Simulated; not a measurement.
## A frame of liquid 75SiO2-25BaO (mol %) from 2000 K (179 atoms): where an added charge goes

Aim: add and remove one electron in a frame of liquid 75SiO2-25BaO (mol %) from 2000 K (179 atoms), with atoms held and relaxed, and read trapping energy and localisation.

Program: an electronic-structure code. Level of theory: Kohn-Sham DFT, PBE, PAW (set soft_2), plane waves. Results are calculated unless marked as measured.

## (1) Starting point

The cell holds 179 atoms: 49 Si, 16 Ba and 114 O. Its edges and angles: a = 14.152 Å, b = 14.152 Å, c = 14.152 Å, α = 90.0°, β = 90.0°, γ = 90.0°. 179 atoms (49 Si, 16 Ba, 114 O) placed at random at 3.16 g/cm³, melted at 4000 K for 10 ps at fixed volume with the Morse and Coulomb pair potential with partial charges (Pedone, Malavasi, Menziani, Cormack and Segre, J. Phys. Chem. B 110, 11780 (2006)). Snapshot at the end of a hold of 10 ps at 2000 K and fixed volume.

Limits known from the start: The network of bonds at the start is that of the classical potential that made the cell, and needn't be the one that DFT or experiment would give. The Brillouin zone is sampled at Γ only, in a cell whose shortest periodic width is 14 Å. The levels lack spin–orbit coupling, which is large for the heavy elements here. The liquid is relaxed first, so the results are those of a frozen frame at zero temperature.

## (2) Single point at the start

A single point comes first, to see the forces before anything moves.

input.yaml reads:

```yaml
crystal:
  lattice:
    - [14.1521, 0.0, 0.0]
    - [0.0, 14.1521, 0.0]
    - [0.0, 0.0, 14.1521]
  atoms:
    - { symbol: Si, position: [0.2197, 0.98844, 0.66474] }
    - { symbol: Si, position: [0.15416, 0.79866, 0.68607] }
    - { symbol: Si, position: [0.13079, 0.94593, 0.27434] }
    - { symbol: Si, position: [0.86081, 0.704, 0.6748] }
    - { symbol: Si, position: [0.38113, 0.10903, 0.59523] }
    - { symbol: Si, position: [0.95502, 0.8375, 0.33684] }
    - { symbol: Si, position: [0.51971, 0.18584, 0.70006] }
    - { symbol: Si, position: [0.96866, 0.95871, 0.98101] }
    - { symbol: Si, position: [0.60552, 0.98925, 0.22868] }
    - { symbol: Si, position: [0.09605, 0.02284, 0.47978] }
    - { symbol: Si, position: [0.734, 0.33791, 0.14173] }
    - { symbol: Si, position: [0.32477, 0.95508, 0.95896] }
    - { symbol: Si, position: [0.28826, 0.82965, 0.36011] }
    - { symbol: Si, position: [0.73253, 0.17213, 0.00642] }
    - { symbol: Si, position: [0.53784, 0.53531, 0.19542] }
    - { symbol: Si, position: [0.48072, 0.72233, 0.25033] }
    - { symbol: Si, position: [0.49825, 0.40767, 0.76015] }
    - { symbol: Si, position: [0.27036, 0.31077, 0.52933] }
    - { symbol: Si, position: [0.39642, 0.14102, 0.87589] }
    - { symbol: Si, position: [0.38288, 0.62159, 0.93705] }
    - { symbol: Si, position: [0.6172, 0.88637, 0.53933] }
    - { symbol: Si, position: [0.02238, 0.42865, 0.06057] }
    - { symbol: Si, position: [0.93496, 0.42554, 0.45399] }
    - { symbol: Si, position: [0.16707, 0.01868, 0.09229] }
    - { symbol: Si, position: [0.9018, 0.46552, 0.22947] }
    - { symbol: Si, position: [0.00553, 0.78103, 0.8435] }
    - { symbol: Si, position: [0.48708, 0.60634, 0.61047] }
    - { symbol: Si, position: [0.04528, 0.25456, 0.53489] }
    - { symbol: Si, position: [0.72738, 0.21832, 0.67288] }
    - { symbol: Si, position: [0.81356, 0.45831, 0.97078] }
    - { symbol: Si, position: [0.28477, 0.41174, 0.7459] }
    - { symbol: Si, position: [0.8889, 0.98766, 0.47792] }
    [... 141 atom lines left out ...]
    - { symbol: O, position: [0.32696, 0.34814, 0.43392] }
    - { symbol: O, position: [0.49944, 0.26867, 0.12657] }
    - { symbol: O, position: [0.07807, 0.96062, 0.03351] }
    - { symbol: O, position: [0.8131, 0.71947, 0.12193] }
    - { symbol: O, position: [0.21446, 0.70558, 0.69274] }
    - { symbol: O, position: [0.43324, 0.20636, 0.97276] }
kpoints:
  mp_grid: { grid: [1, 1, 1] }
hamiltonian:
  xc: pbe
scf:
  occupations: { method: fermi_dirac, width: 0.172 }
output:
  forces: true
```

On the command line:

```sh
> dft run input.yaml --threads 4 --pin off --max-ram 15872MiB --backend cpu --events-out ev --progress --plain --runs-dir out
```

Numbers of over 12 decimals in the logs are rounded to 6 here.

What it wrote:

```text
band count auto-derived: 721 (N_el = 1040.0; filled up to band 520; 699 by the electrons, moments and atoms)
[...]
Pseudopotentials: kind: paw
Pseudopotential: Si, paw, valence charge 4, recommended cutoff 420 eV (normal), Si.paw
Pseudopotential: Ba, paw, valence charge 10, recommended cutoff 420 eV (normal), Ba.paw
Pseudopotential: O, paw, valence charge 6, recommended cutoff 420 eV (normal), O.paw
[... 5 lines on functional and potentials left out ...]
Crystal: 179 atoms, lattice volume = 2834.410 Å³
Basis set: ecut = 420 eV, 55467 PW (Γ), exchange–correlation on 192×192×192 points (8 copies of the dense FFT grid, shifted against one another)
Bands: 721, of which v1, the nominal top of the filled ones, is band 520 counted from 1 (519 counted from 0)
Symmetry: 1 space group operations
Space group: P1 (ITA 1), of the structure as read, at distance tolerance 1.4e-4 Å
k-points: 1
[... 7 lines on functional and potentials left out ...]
Initial density: superposition of atomic densities (neutral atoms: chi_scale 0, normalization atom), corrected by the library's trained network
Initial wavefunctions: pseudopotential atomic-orbital guess
[...]
SCF iter   1: F=—  HF=-191189.212744 eV  |F-HF|=—  |Δ(HF+E_count)|=         —  Δρ=3.30e-3  dr2=6.93e-1  ethr=1.77e-3  ⟨swp⟩=11.0  Hψ=5481  notcnv=0  defer=43
preconditioner: auto → Resta (q_TF=auto, 2.308 Å⁻¹)  ε∞=3.3  [insulator: Δε(μ)=1.752 eV  Ē_g=14.507 eV  σ=0.172 eV  W_gap=0.99  n_scr=618 (ndim 8)  ℏωp=22.1 eV  f_vac=0.146  D(μ)=0.23/eV (n_scr^D=0)  ε∞_Penn≈3.3]
[...]
SCF iter  11: F=—  HF=-191189.075420 eV  |F-HF|=—  |Δ(HF+E_count)|=   4.23e-7  Δρ=2.66e-6  dr2=1.78e-7  ethr=9.62e-12  ⟨swp⟩=4.0  Hψ=2287  notcnv=0
SCF iter  12: F=-191189.075420 eV  HF=-191189.075420 eV  |F-HF|=2.39e-9  |Δ(HF+E_count)|=   4.13e-9  Δρ=1.18e-6  dr2=3.93e-8  ethr=9.62e-12  ⟨swp⟩=4.0  Hψ=2158  notcnv=0
SCF 1 converged in 12 iterations: F = -191189.075420 eV  dr2 = 3.93e-8
[...]
SCF converged after 12 iterations
Free energy (F): -191189.075420 eV
Harris-Foulkes:  -191189.075420 eV  (|F-HF|=2.39e-9)
Internal energy: -191188.923562 eV  (E = F + TS)
E sigma→0 (E₀):  -191188.999491 eV
Entropy (-TS):   -0.151858 eV (-0.848 meV/atom)
Fermi energy:    6.146334 eV
--- Per-component energies (eV) ---
[...]
Σ components = -191189.075420   (vs F -191189.075420, Δ=0.00e0)
--- Forces (eV/Å), atoms counted from 1 ---
  atom   1  Si    -3.41279196     1.12779319     2.71744052
  atom   2  Si    -0.91783978     0.93424242    -0.08164502
  atom   3  Si    -1.17573246    -5.94787873     9.16022517
  atom   4  Si    13.94211499    -4.37575212    -2.03518893
[...]
atom 179  O     -0.04752906    -0.68742603     0.28680277
  max |Σ_I F_I| component: 1.56e-4 eV/Å
```

The job ended after 1.8 min (4 threads of Arm Neoverse V1, shared host; peak memory 4.7 GiB; 6.9 min of CPU time).

In the SCF lines HF is the Harris–Foulkes energy and dr2 the Hartree energy of the density residual, in eV; the loop may stop once dr2 is under the threshold and the program's other checks hold. Hψ counts applications of the Hamiltonian.

The r.m.s. force at the start is 3.3 eV/Å.

## (3) Relaxation

The atoms are relaxed in the fixed cell, aiming at the force tolerance of the input.

input.yaml reads:

```yaml
crystal:
  lattice:
    - [14.1521, 0.0, 0.0]
    - [0.0, 14.1521, 0.0]
    - [0.0, 0.0, 14.1521]
  atoms:
    [... the 179 atom lines of step 2 ...]
kpoints:
  mp_grid: { grid: [1, 1, 1] }
hamiltonian:
  xc: pbe
scf:
  occupations: { method: fermi_dirac, width: 0.172 }
output:
  forces: true
relax:
  f_tol: 0.06
  max_steps: 150
```

What it wrote:

```text
[...]
Crystal: 179 atoms, lattice volume = 2834.410 Å³
Basis set: ecut = 420 eV, 55467 PW (Γ), exchange–correlation on 192×192×192 points (8 copies of the dense FFT grid, shifted against one another)
Bands: 721, of which v1, the nominal top of the filled ones, is band 520 counted from 1 (519 counted from 0)
Symmetry: 1 space group operations
[...]
k-points: 1
[...]
SCF iter   1: F=—  HF=-191189.212747 eV  |F-HF|=—  |Δ(HF+E_count)|=         —  Δρ=3.30e-3  dr2=6.93e-1  ethr=1.77e-3  ⟨swp⟩=11.0  Hψ=5481  notcnv=0  defer=43
[...]
SCF iter   7: F=-191189.075403 eV  HF=-191189.075369 eV  |F-HF|=3.39e-5  |Δ(HF+E_count)|=   6.42e-5  Δρ=4.35e-5  dr2=6.20e-5  ethr=8.65e-9  ⟨swp⟩=3.0  Hψ=2294  notcnv=0
SCF 1 converged in 7 iterations: F = -191189.075403 eV  dr2 = 6.20e-5
[...]
relax step   1: F+E_penalty+E_count = -191189.07540261 eV  Δ(F+E_penalty+E_count) = +0.000e0 eV  max|allowed force component| = 1.503e1 eV/Å  Δτ_max = 0.0000 Å  (7 SCF iters, dr2 threshold 9.00e-5 eV, accepted)
[...]
relax step   2: F+E_penalty+E_count = -191216.00147112 eV  Δ(F+E_penalty+E_count) = -2.693e1 eV  max|allowed force component| = 8.240e0 eV/Å  Δτ_max = 0.1983 Å  (8 SCF iters, dr2 threshold 1.00e-4 eV, accepted)
[...]
relax step   3: F+E_penalty+E_count = -191235.79102037 eV  Δ(F+E_penalty+E_count) = -1.979e1 eV  max|allowed force component| = 2.526e0 eV/Å  Δτ_max = 0.1935 Å  (8 SCF iters, dr2 threshold 1.00e-4 eV, accepted)
relax step   4: F+E_penalty+E_count = -191241.12850194 eV  Δ(F+E_penalty+E_count) = -5.337e0 eV  max|allowed force component| = 1.649e0 eV/Å  Δτ_max = 0.1977 Å  (8 SCF iters, dr2 threshold 1.00e-4 eV, accepted)
relax step   5: F+E_penalty+E_count = -191243.95825149 eV  Δ(F+E_penalty+E_count) = -2.830e0 eV  max|allowed force component| = 1.422e0 eV/Å  Δτ_max = 0.1951 Å  (8 SCF iters, dr2 threshold 1.00e-4 eV, accepted)
relax step   6: F+E_penalty+E_count = -191245.24079638 eV  Δ(F+E_penalty+E_count) = -1.283e0 eV  max|allowed force component| = 9.761e-1 eV/Å  Δτ_max = 0.1944 Å  (6 SCF iters, dr2 threshold 1.00e-4 eV, accepted)
relax step   7: F+E_penalty+E_count = -191246.45755536 eV  Δ(F+E_penalty+E_count) = -1.217e0 eV  max|allowed force component| = 6.109e-1 eV/Å  Δτ_max = 0.1921 Å  (7 SCF iters, dr2 threshold 1.00e-4 eV, accepted)
relax step   8: F+E_penalty+E_count = -191247.25488782 eV  Δ(F+E_penalty+E_count) = -7.973e-1 eV  max|allowed force component| = 4.629e-1 eV/Å  Δτ_max = 0.1950 Å  (7 SCF iters, dr2 threshold 1.00e-4 eV, accepted)
relax step   9: F+E_penalty+E_count = -191247.88909160 eV  Δ(F+E_penalty+E_count) = -6.342e-1 eV  max|allowed force component| = 3.885e-1 eV/Å  Δτ_max = 0.1951 Å  (7 SCF iters, dr2 threshold 8.39e-5 eV, accepted)
relax step  10: F+E_penalty+E_count = -191248.32333488 eV  Δ(F+E_penalty+E_count) = -4.342e-1 eV  max|allowed force component| = 5.269e-1 eV/Å  Δτ_max = 0.1951 Å  (7 SCF iters, dr2 threshold 8.67e-5 eV, accepted)
relax step  11: F+E_penalty+E_count = -191248.63873602 eV  Δ(F+E_penalty+E_count) = -3.154e-1 eV  max|allowed force component| = 4.857e-1 eV/Å  Δτ_max = 0.2000 Å  (6 SCF iters, dr2 threshold 1.00e-4 eV, accepted)
relax step  12: F+E_penalty+E_count = -191248.93257946 eV  Δ(F+E_penalty+E_count) = -2.938e-1 eV  max|allowed force component| = 3.007e-1 eV/Å  Δτ_max = 0.1956 Å  (6 SCF iters, dr2 threshold 1.00e-4 eV, accepted)
relax step  13: F+E_penalty+E_count = -191249.19563767 eV  Δ(F+E_penalty+E_count) = -2.631e-1 eV  max|allowed force component| = 2.722e-1 eV/Å  Δτ_max = 0.2000 Å  (7 SCF iters, dr2 threshold 3.46e-5 eV, accepted)
relax step  14: F+E_penalty+E_count = -191249.35210179 eV  Δ(F+E_penalty+E_count) = -1.565e-1 eV  max|allowed force component| = 2.116e-1 eV/Å  Δτ_max = 0.1948 Å  (7 SCF iters, dr2 threshold 2.84e-5 eV, accepted)
relax step  15: F+E_penalty+E_count = -191249.48854990 eV  Δ(F+E_penalty+E_count) = -1.364e-1 eV  max|allowed force component| = 1.769e-1 eV/Å  Δτ_max = 0.2000 Å  (7 SCF iters, dr2 threshold 2.71e-5 eV, accepted)
relax step  16: F+E_penalty+E_count = -191249.58649523 eV  Δ(F+E_penalty+E_count) = -9.795e-2 eV  max|allowed force component| = 3.714e-1 eV/Å  Δτ_max = 0.1957 Å  (7 SCF iters, dr2 threshold 1.89e-5 eV, accepted)
relax step  17: F+E_penalty+E_count = -191249.79340793 eV  Δ(F+E_penalty+E_count) = -2.069e-1 eV  max|allowed force component| = 4.964e-1 eV/Å  Δτ_max = 0.2000 Å  (7 SCF iters, dr2 threshold 9.64e-5 eV, accepted)
relax step  18: F+E_penalty+E_count = -191249.82078767 eV  Δ(F+E_penalty+E_count) = -2.738e-2 eV  max|allowed force component| = 9.072e-1 eV/Å  Δτ_max = 0.1943 Å  (6 SCF iters, dr2 threshold 1.00e-4 eV, accepted)
relax step  19: F+E_penalty+E_count = -191250.01342576 eV  Δ(F+E_penalty+E_count) = -1.926e-1 eV  max|allowed force component| = 3.936e-1 eV/Å  Δτ_max = 0.2000 Å  (7 SCF iters, dr2 threshold 1.00e-4 eV, accepted)
relax step  20: F+E_penalty+E_count = -191250.08098476 eV  Δ(F+E_penalty+E_count) = -6.756e-2 eV  max|allowed force component| = 2.276e-1 eV/Å  Δτ_max = 0.1313 Å  (6 SCF iters, dr2 threshold 2.92e-5 eV, accepted)
relax step  21: F+E_penalty+E_count = -191250.16080240 eV  Δ(F+E_penalty+E_count) = -7.982e-2 eV  max|allowed force component| = 2.454e-1 eV/Å  Δτ_max = 0.2000 Å  (8 SCF iters, dr2 threshold 9.75e-6 eV, accepted)
relax step  22: F+E_penalty+E_count = -191250.20235100 eV  Δ(F+E_penalty+E_count) = -4.155e-2 eV  max|allowed force component| = 2.556e-1 eV/Å  Δτ_max = 0.0494 Å  (6 SCF iters, dr2 threshold 2.01e-5 eV, accepted)
relax step  23: F+E_penalty+E_count = -191250.23976865 eV  Δ(F+E_penalty+E_count) = -3.742e-2 eV  max|allowed force component| = 2.767e-1 eV/Å  Δτ_max = 0.1241 Å  (6 SCF iters, dr2 threshold 6.53e-5 eV, accepted)
relax step  24: F+E_penalty+E_count = -191250.30845301 eV  Δ(F+E_penalty+E_count) = -6.868e-2 eV  max|allowed force component| = 2.074e-1 eV/Å  Δτ_max = 0.2000 Å  (6 SCF iters, dr2 threshold 7.66e-5 eV, accepted)
[...]
relax step  39: F+E_penalty+E_count = -191250.72984368 eV  Δ(F+E_penalty+E_count) = -6.401e-2 eV  max|allowed force component| = 3.786e-1 eV/Å  Δτ_max = 0.0491 Å  (5 SCF iters, dr2 threshold 1.00e-4 eV, accepted)
relax step  40: F+E_penalty+E_count = -191250.80617183 eV  Δ(F+E_penalty+E_count) = -7.633e-2 eV  max|allowed force component| = 3.581e-1 eV/Å  Δτ_max = 0.1930 Å  (8 SCF iters, dr2 threshold 8.81e-5 eV, accepted)
relax step  41: F+E_penalty+E_count = -191250.84907415 eV  Δ(F+E_penalty+E_count) = -4.290e-2 eV  max|allowed force component| = 6.148e-1 eV/Å  Δτ_max = 0.1937 Å  (6 SCF iters, dr2 threshold 7.88e-5 eV, accepted)
relax step  42: F+E_penalty+E_count = -191250.91194954 eV  Δ(F+E_penalty+E_count) = -6.288e-2 eV  max|allowed force component| = 2.446e-1 eV/Å  Δτ_max = 0.2000 Å  (6 SCF iters, dr2 threshold 1.00e-4 eV, accepted)
relax step  43: F+E_penalty+E_count = -191250.86389054 eV  Δ(F+E_penalty+E_count) = +4.806e-2 eV  max|allowed force component| = 6.603e-1 eV/Å  Δτ_max = 0.1992 Å  (8 SCF iters, dr2 threshold 9.48e-6 eV, rejected (line search))
relax step  44: F+E_penalty+E_count = -191250.96897572 eV  Δ(F+E_penalty+E_count) = -5.703e-2 eV  max|allowed force component| = 5.890e-2 eV/Å  Δτ_max = 0.0972 Å  (9 SCF iters, accepted)
relax step  45: F+E_penalty+E_count = -191250.98207801 eV  Δ(F+E_penalty+E_count) = -1.310e-2 eV  max|allowed force component| = 8.330e-2 eV/Å  Δτ_max = 0.0912 Å  (9 SCF iters, accepted)
relax step  46: F+E_penalty+E_count = -191251.00572326 eV  Δ(F+E_penalty+E_count) = -2.365e-2 eV  max|allowed force component| = 1.378e-1 eV/Å  Δτ_max = 0.1438 Å  (9 SCF iters, accepted)
relax step  47: F+E_penalty+E_count = -191251.04688367 eV  Δ(F+E_penalty+E_count) = -4.116e-2 eV  max|allowed force component| = 2.373e-1 eV/Å  Δτ_max = 0.1949 Å  (7 SCF iters, dr2 threshold 1.90e-5 eV, accepted)
relax step  48: F+E_penalty+E_count = -191251.08905516 eV  Δ(F+E_penalty+E_count) = -4.217e-2 eV  max|allowed force component| = 2.191e-1 eV/Å  Δτ_max = 0.1907 Å  (6 SCF iters, dr2 threshold 5.63e-5 eV, accepted)
relax step  49: F+E_penalty+E_count = -191251.09489944 eV  Δ(F+E_penalty+E_count) = -5.844e-3 eV  max|allowed force component| = 2.923e-1 eV/Å  Δτ_max = 0.1916 Å  (7 SCF iters, dr2 threshold 4.09e-5 eV, accepted)
relax step  50: F+E_penalty+E_count = -191251.11232156 eV  Δ(F+E_penalty+E_count) = -1.742e-2 eV  max|allowed force component| = 2.090e-1 eV/Å  Δτ_max = 0.0718 Å  (6 SCF iters, dr2 threshold 7.28e-5 eV, accepted)
relax step  51: F+E_penalty+E_count = -191251.10516351 eV  Δ(F+E_penalty+E_count) = +7.158e-3 eV  max|allowed force component| = 3.703e-1 eV/Å  Δτ_max = 0.2000 Å  (7 SCF iters, dr2 threshold 2.24e-5 eV, rejected (line search))
relax step  52: F+E_penalty+E_count = -191251.15587596 eV  Δ(F+E_penalty+E_count) = -4.355e-2 eV  max|allowed force component| = 6.325e-2 eV/Å  Δτ_max = 0.0969 Å  (9 SCF iters, accepted)
relax step  53: F+E_penalty+E_count = -191251.16077123 eV  Δ(F+E_penalty+E_count) = -4.895e-3 eV  max|allowed force component| = 6.341e-2 eV/Å  Δτ_max = 0.0502 Å  (9 SCF iters, accepted)
relax step  54: F+E_penalty+E_count = -191251.14430963 eV  Δ(F+E_penalty+E_count) = +1.646e-2 eV  max|allowed force component| = 1.427e-1 eV/Å  Δτ_max = 0.1500 Å  (9 SCF iters, rejected (line search))
[...]
relax step  55: F+E_penalty+E_count = -191251.16859565 eV  Δ(F+E_penalty+E_count) = -7.824e-3 eV  max|allowed force component| = 3.452e-2 eV/Å  Δτ_max = 0.0731 Å  (9 SCF iters, accepted)
SCF converged after 9 iterations
Free energy (F): -191251.168596 eV
[...]
Internal energy: -191251.168149 eV  (E = F + TS)
E sigma→0 (E₀):  -191251.168372 eV
Entropy (-TS):   -0.000447 eV (-0.002 meV/atom)
Fermi energy:    6.012441 eV
[...]
--- Forces (eV/Å), atoms counted from 1 ---
  atom   1  Si    -0.00118534    -0.00621050    -0.00194958
  atom   2  Si     0.00468283    -0.00196890     0.01175558
  atom   3  Si     0.00547465     0.00092538    -0.00103061
  atom   4  Si     0.01285363     0.00461598     0.00226843
  atom   5  Si    -0.02883447    -0.00903444     0.00227087
  atom   6  Si     0.01080326    -0.00356226    -0.00874415
  atom   7  Si    -0.01658504     0.01221315    -0.00883528
  atom   8  Si    -0.00516471    -0.01696024    -0.01610124
  atom   9  Si    -0.00859167    -0.00757248     0.00807955
  atom  10  Si     0.00557085    -0.00558410    -0.00798356
  atom  11  Si     0.01201106     0.00446357     0.00563137
  atom  12  Si    -0.00715539    -0.00909636     0.00236078
  atom  13  Si     0.00499990    -0.00154234     0.00590932
  atom  14  Si     0.00269193    -0.01541605     0.00916449
[...]
atom 178  O     -0.00002905    -0.00169449    -0.00937696
  atom 179  O     -0.01568330    -0.01051535     0.00258890
  max |Σ_I F_I| component: 8.30e-5 eV/Å
--- Relaxed structure (55 steps of the walk, 52 accepted, 0 SCFs on fresh bases) ---
  F+E_penalty+E_count = -191251.16859565 eV   max|allowed force component| = 3.452e-2 eV/Å
  atoms:
    - { symbol: Si, position: [0.191442, 1.001498, 0.634719] }
    - { symbol: Si, position: [0.164967, 0.809404, 0.721301] }
    - { symbol: Si, position: [0.129151, 0.939024, 0.260310] }
    - { symbol: Si, position: [0.869041, 0.688921, 0.724653] }
[...]
- { symbol: O, position: [0.453240, 0.241660, 0.957345] }
```

Elapsed: 55 min, on 4 threads; peak memory 4.7 GiB; 3.6 h of CPU time.

The relaxation converged after 55 steps, 62.1 eV below its start, with a largest force component of 0.035 eV/Å.

[end of part 1 of 3]

[Logs are printed without paths, hosts, clocks, repeated set-up lines and the standing remarks that a program may print on its own settings, such as how far it seeks lower states.]

[Hosts, paths, dates, database ids (printed as entryN), source tags and the programs' standing remarks are cut or masked in the printed files.]
